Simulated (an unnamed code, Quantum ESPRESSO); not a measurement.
**AgBr (F-43m): Raman and infrared activity**

Wanted: vibrational spectra of AgBr (F-43m) from linear and non-linear response.

Calculated with Quantum ESPRESSO 8.0 development, patched; DFT LDA, scalar-relativistic, plane waves, PseudoDojo norm-conserving pseudopotentials.

This is a report of a sequence of runs, with most program output left out.

## 1. The structure

Symmetry: F-43m, No. 216, cubic system. Conventional cell: a = 6.240 Å, b = 6.240 Å, c = 6.240 Å, α = 90.00°, β = 90.00°, γ = 90.00°. Nearest to Ag lie 4 Br at 2.70 Å. Nearest to Br lie 4 Ag at 2.70 Å. Farther neighbours and most contacts between anions are not listed.

As a file:

```cif
data_structure
_symmetry_space_group_name_H-M 'P 1'
_symmetry_Int_Tables_number 1
_cell_length_a 4.4122
_cell_length_b 4.4122
_cell_length_c 4.4122
_cell_angle_alpha 60.000
_cell_angle_beta 60.000
_cell_angle_gamma 60.000
_cell_volume 60.74
loop_
_atom_site_label
_atom_site_type_symbol
_atom_site_fract_x
_atom_site_fract_y
_atom_site_fract_z
_atom_site_occupancy
Ag1 Ag 0.00000 0.00000 0.00000 1
Br2 Br 0.75000 0.75000 0.75000 1
```

## 2. A probe with smearing

Before anything dear is run, a loose run with smearing shows whether this is a metal and how far the cell is from rest.

probe.in

```
&control
   calculation = 'scf'
   prefix = 'x'
   outdir = './tmp'
   pseudo_dir = './pseudo'
   tprnfor = .true.
   tstress = .true.
   verbosity = 'high'
/
&system
   ibrav = 0
   nat = 2
   ntyp = 2
   ecutwfc = 78.0
   occupations = 'smearing'
   smearing = 'gaussian'
   degauss = 0.01
/
&electrons
   conv_thr = 1.0d-07
   mixing_beta = 0.7
   electron_maxstep = 100
/
ATOMIC_SPECIES
 Ag    107.8682  Ag.upf
 Br     79.9040  Br.upf
CELL_PARAMETERS angstrom
    -3.119896340    0.000000000    3.119896340
     0.000000000    3.119896340    3.119896340
    -3.119896340    3.119896340    0.000000000
ATOMIC_POSITIONS crystal
 Ag     0.000000000   0.000000000   0.000000000
 Br     0.750000000   0.750000000   0.750000000
K_POINTS automatic
 6 6 6 0 0 0
```

Started as:

```sh
> OMP_NUM_THREADS=1 mpirun -n 4 pw.x -nk 4 -in probe.in > probe.out
```

Hardware: 4 MPI ranks of Arm Neoverse V1, shared host.

This step gave:

```
volume per atom   : 30.37 Å³
pressure          : -3.681 GPa
gap on the k-mesh : 0.7859 eV
```

A gap of 0.79 eV opens on this mesh, so the crystal is taken as an insulator; the start stands at -3.7 GPa.

## 3. Relaxing the cell and atoms

Frequencies change by per cents with a per cent of volume, so the structure is first brought to rest at this level of theory.

relax.in

```
&control
   calculation = 'vc-relax'
   prefix = 'x'
   outdir = './tmp'
   pseudo_dir = './pseudo'
   tprnfor = .true.
   tstress = .true.
   forc_conv_thr = 2.0d-05
   etot_conv_thr = 1.0d-07
   nstep = 40
/
&system
   ibrav = 0
   nat = 2
   ntyp = 2
   ecutwfc = 78.0
   occupations = 'fixed'
   nbnd = 15
/
&electrons
   conv_thr = 1.0d-11
   mixing_beta = 0.7
   electron_maxstep = 100
/
&ions
/
&cell
   press_conv_thr = 0.2
/
ATOMIC_SPECIES
 Ag    107.8682  Ag.upf
 Br     79.9040  Br.upf
CELL_PARAMETERS angstrom
    -3.119896340    0.000000000    3.119896340
     0.000000000    3.119896340    3.119896340
    -3.119896340    3.119896340    0.000000000
ATOMIC_POSITIONS crystal
 Ag     0.000000000   0.000000000   0.000000000
 Br     0.750000000   0.750000000   0.750000000
K_POINTS automatic
 6 6 6 0 0 0
```

Started as:

```sh
> OMP_NUM_THREADS=1 mpirun -n 4 pw.x -nk 4 -in relax.in > relax.out
```

Step by step:

```
step  energy less that of the first step (eV)  largest force (eV/Å)  pressure (GPa)  volume (Å³)
   1                                   0.0000                0.0000           -3.74        60.74
   2                                  -0.0249                0.0000           -3.18        59.59
   3                                  -0.0538                0.0000           -2.24        57.89
   4                                  -0.0758                0.0000           -0.53        55.40
   5                                  -0.0769                0.0000            0.06        54.67
   6                                  -0.0769                0.0000            0.00        54.75
   7                                  -0.0769                0.0000            0.00        54.75
   8                                  -0.0733                0.0000           -0.18        54.75
```

| conventional cell, symmetrised | before | after | change |
| --- | --- | --- | --- |
| a (Å) | 6.240 | 6.028 | -3.4 % |
| b (Å) | 6.240 | 6.028 | -3.4 % |
| c (Å) | 6.240 | 6.028 | -3.4 % |
| volume (Å³/atom) | 30.37 | 27.37 | -9.9 % |

The relaxed structure:

```
Ag Br
1.0
    -3.01379    0.00000    3.01379
     0.00000    3.01379    3.01379
    -3.01379    3.01379    0.00000
Ag Br
1 1
Direct
  0.00000 0.00000 0.00000
  0.75000 0.75000 0.75000
```

The last row of the table of steps is pw.x's closing run on a basis chosen anew for the final cell, so its energy can jump.

Read from the output:

| Quantity | Value |
| --- | --- |
| volume per atom | 27.37 Å³ |
| pressure | -0.1830 GPa |
| gap on the k-mesh | 0.6748 eV |

The volume changes by -9.9 % from the cell with which this run began.

## 4. Relaxing the cell and atoms

A variable-cell run keeps the plane waves of its start, so its end shows a stress on a fresh basis; a second run from that cell removes it.

relax.in: that of step 3 with these lines changed.

```diff
@@ -33,5 +33,5 @@
 CELL_PARAMETERS angstrom
-    -3.119896340    0.000000000    3.119896340
-     0.000000000    3.119896340    3.119896340
-    -3.119896340    3.119896340    0.000000000
+    -3.013794850    0.000000000    3.013794850
+     0.000000000    3.013794850    3.013794850
+    -3.013794850    3.013794850    0.000000000
 ATOMIC_POSITIONS crystal
```

Step by step:

| step | energy less that of the first step (eV) | largest force (eV/Å) | pressure (GPa) | volume (Å³) |
| --- | --- | --- | --- | --- |
| 1 | 0.0000 | 0.0000 | -0.18 | 54.75 |
| 2 | -0.0001 | 0.0000 | -0.14 | 54.70 |
| 3 | -0.0001 | 0.0000 | -0.07 | 54.62 |
| 4 | -0.0001 | 0.0000 | 0.00 | 54.54 |
| 5 | -0.0001 | 0.0000 | 0.00 | 54.54 |
| 6 | 0.0001 | 0.0000 | -0.01 | 54.54 |

```csv
"conventional cell, symmetrised",before,after,change
a (Å),6.028,6.020,-0.1 %
b (Å),6.028,6.020,-0.1 %
c (Å),6.028,6.020,-0.1 %
volume (Å³/atom),27.37,27.27,-0.4 %
```

The relaxed structure:

```cif
data_structure
_symmetry_space_group_name_H-M 'P 1'
_symmetry_Int_Tables_number 1
_cell_length_a 4.2568
_cell_length_b 4.2568
_cell_length_c 4.2568
_cell_angle_alpha 60.000
_cell_angle_beta 60.000
_cell_angle_gamma 60.000
_cell_volume 54.54
loop_
_atom_site_label
_atom_site_type_symbol
_atom_site_fract_x
_atom_site_fract_y
_atom_site_fract_z
_atom_site_occupancy
Ag1 Ag 0.00000 0.00000 0.00000 1
Br2 Br 0.75000 0.75000 0.75000 1
```

The last row of the table of steps is pw.x's closing run on a basis chosen anew for the final cell, so its energy can jump.

Numbers from this step:

- volume per atom: 27.27 Å³
- pressure: -0.009 GPa
- gap on the k-mesh: 0.6709 eV

The volume changes by -0.4 % from the cell with which this run began.

## 5. Self-consistent run for the response

Perturbation theory inherits every error of the wavefunctions, so the threshold is set near the limit of the arithmetic. With a gap, occupations are fixed, which also allows the response to an electric field.

scf.in

```
&control
   calculation = 'scf'
   prefix = 'x'
   outdir = './tmp'
   pseudo_dir = './pseudo'
   tprnfor = .true.
   tstress = .true.
/
&system
   ibrav = 0
   nat = 2
   ntyp = 2
   ecutwfc = 78.0
   occupations = 'fixed'
   nbnd = 15
/
&electrons
   conv_thr = 1.0d-12
   mixing_beta = 0.7
   electron_maxstep = 100
/
ATOMIC_SPECIES
 Ag    107.8682  Ag.upf
 Br     79.9040  Br.upf
CELL_PARAMETERS angstrom
    -3.009994143    0.000000000    3.009994143
     0.000000000    3.009994143    3.009994143
    -3.009994143    3.009994143    0.000000000
ATOMIC_POSITIONS crystal
 Ag     0.000000000   0.000000000   0.000000000
 Br     0.750000000   0.750000000   0.750000000
K_POINTS automatic
 6 6 6 0 0 0
```

Started as:

```sh
> OMP_NUM_THREADS=1 mpirun -n 4 pw.x -nk 4 -in scf.in > scf.out
```

The cell stands at -0.009 GPa, close enough for phonons.

## 6. Linear response at Γ

At q = 0 one unit cell holds all displacements; symmetry groups them into irreducible representations that are solved one by one. The response to a field gives ε∞ and the Born charges, which polar modes need. Third-order response adds the Raman tensors.

ph.in

```
phonons
&inputph
   prefix = 'x'
   outdir = './tmp'
   fildyn = 'g.dyn'
   tr2_ph = 1.0d-18
   epsil = .true.
   lraman = .true.
   elop = .true.
/
0.000000000000 0.000000000000 0.000000000000
```

Started as:

```sh
> OMP_NUM_THREADS=1 mpirun -n 4 ph.x -nk 4 -in ph.in > ph.out
```

This step gave:

| Quantity | Value |
| --- | --- |
| miss of the charge sum rule | 0.05123 e |
| largest acoustic frequency at the zone centre before the sum rule | 0.88 cm⁻¹ |
| highest optical zone-centre mode (no LO-TO term) | 129.5 cm⁻¹ |
| lowest optical zone-centre mode | 129.5 cm⁻¹ |
| mean high-frequency dielectric constant | 7.902 |
| largest Born charge in size (third of the trace) | 1.463 e |

Born charge (rows field, columns displacement), before the sum rule (e), principal values of the symmetric part by kind of site:

```
atom  atoms with these values    low  middle   high   mean
 Ag1                        1   1.41    1.41   1.41   1.41
 Br2                        1  -1.46   -1.46  -1.46  -1.46
```

In full for Br2:

```
-1.46  0.00  0.00
 0.00 -1.46  0.00
 0.00  0.00 -1.46
```

High-frequency dielectric tensor:

```
7.90 0.00 0.00
0.00 7.90 0.00
0.00 0.00 7.90
```

The acoustic modes at Γ come out as far as 0.9 cm⁻¹ from zero, where they should vanish, a small numerical error; the Born charges miss their sum rule by 0.051 e, too much: mesh or cutoff is short for the field response.

## 7. Modes with the sum rule

A rigid shift of the crystal must cost nothing, but grids and finite bases break this; the acoustic sum rule is imposed before the matrix is diagonalised again. With Born charges the intensities follow, and the static dielectric tensor.

dynmat.in

```
&input
   fildyn = 'g.dyn'
   asr = 'simple'
   fileig = 'dynmat.eig'
   lperm = .true.
/
```

Started as:

```sh
> dynmat.x -in dynmat.in > dynmat.out
```

Read from the output:

```
mean static dielectric constant : 10.32
```

Unit eigenvectors of the mass-weighted matrix after the sum rule; no LO-TO term. The modes at Γ (shares of kinetic energy by element, %):

```
mode  frequency (cm⁻¹)  symmetry  Ag %  Br %
   1               0.0  acoustic    57    43
   2               0.0  acoustic    57    43
   3               0.0  acoustic    57    43
   4             129.5        T2    43    57
   5             129.5        T2    43    57
   6             129.5        T2    43    57
```

Displacements in mode 6 (129.5 cm⁻¹), the largest set to 1:
```
Ag1  0.21 -0.43 -0.74
Br2 -0.28  0.58  1.00
```

Degenerate modes summed, no LO-TO term. Lines of the infrared spectrum (strongest = 100):

| position (cm⁻¹) | lines merged | label | IR intensity, relative |
| --- | --- | --- | --- |
| 129 | 3 | T2 | 100 |

Degenerate modes summed. Lines of the Raman spectrum (strongest = 100):

```
position (cm⁻¹)  lines merged  label  Raman activity, relative
            129             3     T2                       100
```

Static dielectric tensor (ions relaxed, fixed cell):

```
10.32  0.00  0.00
 0.00 10.32  0.00
 0.00  0.00 10.32
```

The rule moves no optical mode by more than 0.1 cm⁻¹.

## 8. Sum rules set otherwise: a sum rule for molecules or wires on a crystal

This rule also removes rotations, which suits wires and not a crystal; it is tried to see the harm.

dynmat.in

```
&input
   fildyn = 'g.dyn'
   asr = 'one-dim'
   fileig = 'dynmat.eig'
   lperm = .true.
/
```

Started as:

```sh
> dynmat.x -in dynmat.in > dynmat.out
```

The run ended normally, but on settings that are not sound.

The fault: a sum rule for molecules or wires on a crystal; 1 optical mode is projected out to zero frequency, as if it were a rotation, and the static dielectric tensor is spoilt.

For a crystal the rule has to be 'simple' or 'crystal'.

Zone-centre frequencies as printed; negative means imaginary. Modes:

| mode | frequency (cm⁻¹) |
| --- | --- |
| 1 | 0 |
| 2 | 0 |
| 3 | 0 |
| 4 | 0 |
| 5 | 129.5 |
| 6 | 129.5 |

## 9. The LO-TO splitting (1 0 0)

A longitudinal polar mode sets up a macroscopic field that stiffens it; the term hangs on the direction from which q goes to zero.

dynmat.in

```
&input
   fildyn = 'g.dyn'
   asr = 'simple'
   fileig = 'dynmat.eig'
   q(1) = 1.0
   q(2) = 0.0
   q(3) = 0.0
/
```

Started as:

```sh
> dynmat.x -in dynmat.in > dynmat.out
```

Numbers from this step:

| Quantity | Value |
| --- | --- |
| highest mode moved by the LO-TO term | 148 cm⁻¹ |

Zone-centre frequencies as printed; negative means imaginary. Modes:

| mode | frequency (cm⁻¹) |
| --- | --- |
| 1 | 0 |
| 2 | 0 |
| 3 | 0 |
| 4 | 129.5 |
| 5 | 129.5 |
| 6 | 148 |

The field moves one mode, from 130 to 148 cm⁻¹; the others stay.

## 10. Cross-check with the unnamed code

A second program on the same cell, potentials, cutoff and meshes tests the implementation of the phonon response, not its convergence. Its field response is summed in its own way. Its k mesh is centred on Γ.

This step: DFT LDA, scalar-relativistic, plane waves, PseudoDojo norm-conserving pseudopotentials (unnamed code).

input.yaml

```yaml
crystal:
  lattice:
    - [-3.009994143, 0.0, 3.009994143]
    - [0.0, 3.009994143, 3.009994143]
    - [-3.009994143, 3.009994143, 0.0]
  atoms:
    - { symbol: Ag, position: [0.0, 0.0, 0.0] }
    - { symbol: Br, position: [0.75, 0.75, 0.75] }
kpoints:
  mp_grid: { grid: [6, 6, 6] }
hamiltonian:
  xc: lda
  pseudopotentials: { kind: nc, accuracy: standard }
scf:
  occupations: { method: fixed }
output:
  eigenvalues: true
basis:
  ecutwfc: 1061.244
phonons:
  method: dfpt
  dielectric: true
  rigid_motions: translations
  raman: true
```

Started as:

```sh
> dft run input.yaml --threads 4 --pin off --max-ram 8192MiB --backend cpu --events-out ev --progress --plain --runs-dir out
```

Elapsed: 2 min, on 4 threads; peak memory 1.3 GiB.

Read from the output:

```yaml
sum_rule_residual_before_enforcement: 2.72e-4 eV/Å²
miss_of_the_charge_sum_rule: 0.001268 e
estimated_error_of_the_dielectric_tensor: 0.01468
estimated_error_of_the_born_charges: 0.02086 e
mean_high_frequency_dielectric_constant: 5.521
largest_born_charge_in_size_third_of_the_trace: 1.278 e
mean_static_dielectric_constant: 7.436
highest_mode_moved_by_the_lo_to_term: 150.3 cm⁻¹
```

Transverse modes. Lines of the infrared spectrum (strongest = 100):

```csv
position (cm⁻¹),label,"IR intensity ((D/Å)²/amu), degenerate modes summed, relative"
130,T2,100
```

Activity x (w_L - w)^4 (n + 1)/w, 532 nm, 300 K. Raman lines, with heights relative to the strongest:

```
position (cm⁻¹)  label  Stokes intensity, strongest 100
            130     T2                              100
```

The log warns that the force constants on this k mesh are to be taken as unconverged.

## 11. The two compared: QE PseudoDojo and the unnamed code, PseudoDojo

Worked out from the results:

* root-mean-square difference: 0.02 cm⁻¹
* largest difference: 0.02 cm⁻¹

Frequencies side by side, by row:

```csv
q (reciprocal lattice),mode,QE PseudoDojo (cm⁻¹),"unnamed code, PseudoDojo (cm⁻¹)"
0 0 0,1,0,0
0 0 0,2,0,0
0 0 0,3,0,0
0 0 0,4,129.5,129.5
0 0 0,5,129.5,129.5
0 0 0,6,129.5,129.5
```

The two runs side by side. Further quantities:

| quantity | QE PseudoDojo | unnamed code, PseudoDojo |
| --- | --- | --- |
| mean ε∞ | 7.902 | 5.521 |
| largest Born charge in size (e; the first before, the second after the charge sum rule) | 1.463 | 1.278 |
| summed IR intensity ((D/Å)²/amu) | 3.116 | 2.463 |
| summed Raman activity (Å⁴/amu) | 576.1 | 252.3 |

At the zone centre the largest difference (acoustic modes at Γ apart) is 0.02 % of the highest mode; the summed Raman activity differs by 128 %.

## 12. Outcome

| Quantity | Value |
| --- | --- |
| space group after relaxation | F-43m |
| volume per atom | 27.3 Å³ |
| gap on the k-mesh | 0.671 eV |
| highest optical zone-centre mode (no LO-TO term) | 129.5 cm⁻¹ |
| highest mode moved by the LO-TO term (probably not converged in the k mesh) | 148 cm⁻¹ |
| mean high-frequency dielectric constant (probably not converged in the k mesh) | 7.90 |
| largest Born charge in size (third of the trace) (probably not converged in the k mesh) | 1.46 e |
| mean static dielectric constant (probably not converged in the k mesh) | 10.3 |
| imaginary optical modes at the zone centre (no q mesh in this session) | none |
| largest difference from the unnamed code, PseudoDojo | 0.02 cm⁻¹ |

The largest Raman activity of AgBr (F-43m) lies at 129 cm⁻¹ and the strongest infrared line at 129 cm⁻¹ (transverse modes). At the LDA level the optical modes of AgBr (F-43m) at the zone centre (no LO-TO term) lie at 129 cm⁻¹. Along the directions run, the highest mode that the macroscopic field moves lies at 148 cm⁻¹. Lattice motion raises the mean dielectric constant from 7.902 to 10.32. The Born charges miss their sum rule by 0.051 e, a sign that the k mesh or the cutoff is short for the field response. The Raman intensities rest on static tensors of the transverse modes; green light lies near or above this gap, where resonance changes them. ε∞, the Born charges and what follows from them are probably not converged in the k mesh. The Lyddane-Sachs-Teller relation holds: (ωLO/ωTO)² is 1.31 and ε₀/ε∞ is 1.31. QE PseudoDojo and the unnamed code, PseudoDojo agree to 0.02 cm⁻¹ (0.02 % of the highest mode compared) on all solved modes but the acoustic ones at Γ, without the LO-TO term. The highest LO mode, which hangs on the field response, is 148 against 150 cm⁻¹. The mean ε∞ is 7.902 against 5.521: the first is summed on the ground state's k mesh, while the unnamed code refines the mesh of its field response. These are harmonic frequencies at zero temperature: anharmonic shifts and linewidths and thermal expansion are left out. The relaxation ran at 78 Ry, under the 86 Ry recommended for these files; the stress of so short a basis can leave the cell about one per cent too small. The unnamed code warns that the cutoff lies 9 % under the one recommended for these files; agreement at one cutoff is not convergence. The unnamed code's log warns that force constants on this k mesh are to be taken as unconverged, an error that the frequencies of both programs share. The build is a development version in which the Raman tensors of release 7.5 are mended; dynmat.x leaves out the electro-optic term of LO lines. The structure comes from a database and need not be the phase that is stable at ambient conditions.

[Host names and launcher messages were left out of these logs when they were recorded.]

[Logs are printed without paths, hosts, clocks, repeated set-up lines and the standing remarks that a program may print on its own settings, such as how far it seeks lower states.]

[Hosts, paths, dates, database ids (printed as entryN), source tags and the programs' standing remarks are cut or masked in the printed files.]
